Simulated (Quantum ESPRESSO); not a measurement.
Entries from a set of simulations; values are calculated unless marked as measured.

```
AgBr (Fm-3m): modes at Γ and the response to a field
1.0
     0.00000    2.79223    2.79223
     2.79223    0.00000    2.79223
     2.79223    2.79223    0.00000
Ag Br
1 1
Direct
  0.00000 0.00000 0.00000
  0.50000 0.50000 0.50000
# method: DFT LDA, scalar-relativistic, plane waves, JTH PAW pseudopotentials
# program: Quantum ESPRESSO 7.5
# settings of one run: cutoff 40 Ry, 10×10×10 k-mesh, fixed occupations, response threshold 1.00e-18, field response on, q point (0, 0, 0)
# notes: The database entry behind the starting cell differs from later determinations by our own check (about 0.6 % short of the room-temperature cell). The field response is not converged in its k mesh. ε∞, the Born charges and what follows from them are probably not converged in the k mesh. Left out of this account: LDA with GBRV ultrasoft, since its relaxed cell still carried stress; PBE with JTH PAW, since it is gradient-corrected and no frozen-mode check or second program bears its response out. What is said of the levels holds for those shown. These are harmonic frequencies at zero temperature: anharmonic shifts and linewidths and thermal expansion are left out.
# space group after relaxation: Fm-3m
# volume per atom: 21.8 Å³
# gap on the k-mesh: 0.375 eV
# highest optical zone-centre mode (no LO-TO term): 97.5 cm⁻¹
# highest mode moved by the LO-TO term (probably not converged in the k mesh): 132.8 cm⁻¹
# mean high-frequency dielectric constant (probably not converged in the k mesh): 6.89
# largest Born charge in size (third of the trace) (probably not converged in the k mesh): 1.51 e
# mean static dielectric constant (probably not converged in the k mesh): 12.8
# imaginary optical modes at the zone centre (no q mesh in this session): none
```

Wall times in the study that this comes from, which may hold more runs than are used here (LDA, AgBr, 2 atoms), on shared hosts:

| program | run | k-mesh | cutoff | hardware | runs | wall time |
| --- | --- | --- | --- | --- | --- | --- |
| Quantum ESPRESSO's pw.x | SCF | 6×6×6 | 40 Ry | 4 MPI ranks of Arm Neoverse V1 | 1 | 2.4 s |
| Quantum ESPRESSO's pw.x | cell relaxation | 10×10×10 | 48 Ry | 4 MPI ranks of Arm Neoverse V1 | 1 | 48 s |
| Quantum ESPRESSO's pw.x | SCF | 10×10×10 | 40 Ry | 4 MPI ranks of Arm Neoverse V1 | 1 | 4.2 s |
| Quantum ESPRESSO's ph.x | phonons by linear response | 10×10×10 | 40 Ry | 4 MPI ranks of Arm Neoverse V1 | 1 | 56 s |
| Quantum ESPRESSO's dynmat.x | zone-centre modes, IR and Raman | 10×10×10 | 40 Ry | 1 thread of Arm Neoverse V1 | 2 | 0.45 s each |

Each time is that of one step. Some steps read the files of earlier runs, which need not all be listed here.

[Host names and launcher messages were left out of these logs when they were recorded.]

[Logs are printed without paths, hosts, clocks, repeated set-up lines and the standing remarks that a program may print on its own settings, such as how far it seeks lower states.]

[Hosts, paths, dates, database ids (printed as entryN), source tags and the programs' standing remarks are cut or masked in the printed files.]
